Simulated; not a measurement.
Entries from a set of simulations; values are calculated unless marked as measured.

```xyz
8
Lattice="5.139 0.000 0.000 0.000 3.163 0.000 -0.004 0.000 5.477" Properties=species:S:1:pos:R:3 pbc="T T T" subject="AlGa3N4 (Pm): relaxation for a chemical potential" method="plane-wave PAW DFT, r2SCAN; relaxation of a reference phase for chemical potentials; PAW set soft_1" program="unnamed code" settings="cutoff 500 eV, 5×8×5 k-mesh, smearing width 0.01 eV, PAW set soft 1" cost="1 run, 41 s in all on 4 threads of Arm Neoverse V1, shared host (the runs of this entry)" formation_energy_from_al_fcc_ga_alpha_ga_cmce_and_n_n2_molecule="-0.893 eV/atom" volume_per_atom_start_and_end="11.17 and 11.13 Å³" cell_vectors_at_the_end_lengths="5.139, 3.163, 5.477 Å"
Al    0.000    1.582    3.655
Ga    2.564    1.582    1.835
Ga    2.563    0.000    4.554
Ga    5.138    0.000    0.911
N     0.612    1.582    1.866
N     0.600    0.000    4.523
N     3.187    0.000    0.910
N     3.245    1.582    3.655
```

[Logs are printed without paths, hosts, clocks, repeated set-up lines and the standing remarks that a program may print on its own settings, such as how far it seeks lower states.]

[Hosts, paths, dates, database ids (printed as entryN), source tags and the programs' standing remarks are cut or masked in the printed files.]
